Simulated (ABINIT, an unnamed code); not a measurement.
An input for ABINIT 10.8.3 (AlBiO3 (R3c)):

```
acell 3*1.0 Angstrom
rprim 
  2.707567034593 1.563214556293 4.476274562592
  -2.707567034593 1.563214556293 4.476274562592
  0.000000000000 -3.126429112520 4.476274562616
ntypat 3
znucl 13 83 8
natom 10
typat 1 1 2 2 3 3 3 3 3 3
xred 
  0.278610000000 0.278610000000 0.278610000000
  0.778610000000 0.778610000000 0.778610000000
  0.005585000000 0.005585000000 0.005585000000
  0.505585000000 0.505585000000 0.505585000000
  0.549875000000 0.084381000000 0.985051000000
  0.049875000000 0.485051000000 0.584381000000
  0.985051000000 0.549875000000 0.084381000000
  0.485051000000 0.584381000000 0.049875000000
  0.584381000000 0.049875000000 0.485051000000
  0.084381000000 0.985051000000 0.549875000000
pp_dirpath "pseudos"
pseudos "Al.upf, Bi.upf, O.upf"
ecut 42
ngkpt 6 6 6
nshiftk 1
shiftk 0 0 0
kptopt 1
chksymbreak 0
nband 53
occopt 1
tolvrs 1e-10
nstep 60
prtwf 0
optforces 0
optstress 0
indata_prefix "in"
outdata_prefix "out"
tmpdata_prefix "tmp"
```

```sh
OMP_NUM_THREADS=1 mpirun -n 4 abinit run.abi > log
```

Question: How long will it take on 4 MPI ranks of Arm Neoverse V1, shared host, and how much memory?

It took 3.8 min; on shared hardware allow 1.9 min to 7.5 min. Peak host memory was 0.73 GiB.

[Paths, hosts, dates, memory and timing lines, banners, echoed tables and standing remarks are left out of the program output.]

[Logs are printed without paths, hosts, clocks, repeated set-up lines and the standing remarks that a program may print on its own settings, such as how far it seeks lower states.]

[Runs of the session that timed out or met a known fault of the program may be left out.]

[Hosts, paths, dates, database ids (printed as entryN), source tags and the programs' standing remarks are cut or masked in the printed files.]

[G0W0 gaps are taken among the corrected bands and points alone; a level outside them can change the order at an edge.]

[Where the unnamed code stands beside ABINIT at settings called matched, ABINIT's density can come from a denser mesh and the files from another edition; pairs whose starting gaps differed by over 0.03 eV were left out, so agreement reads better than it is.]
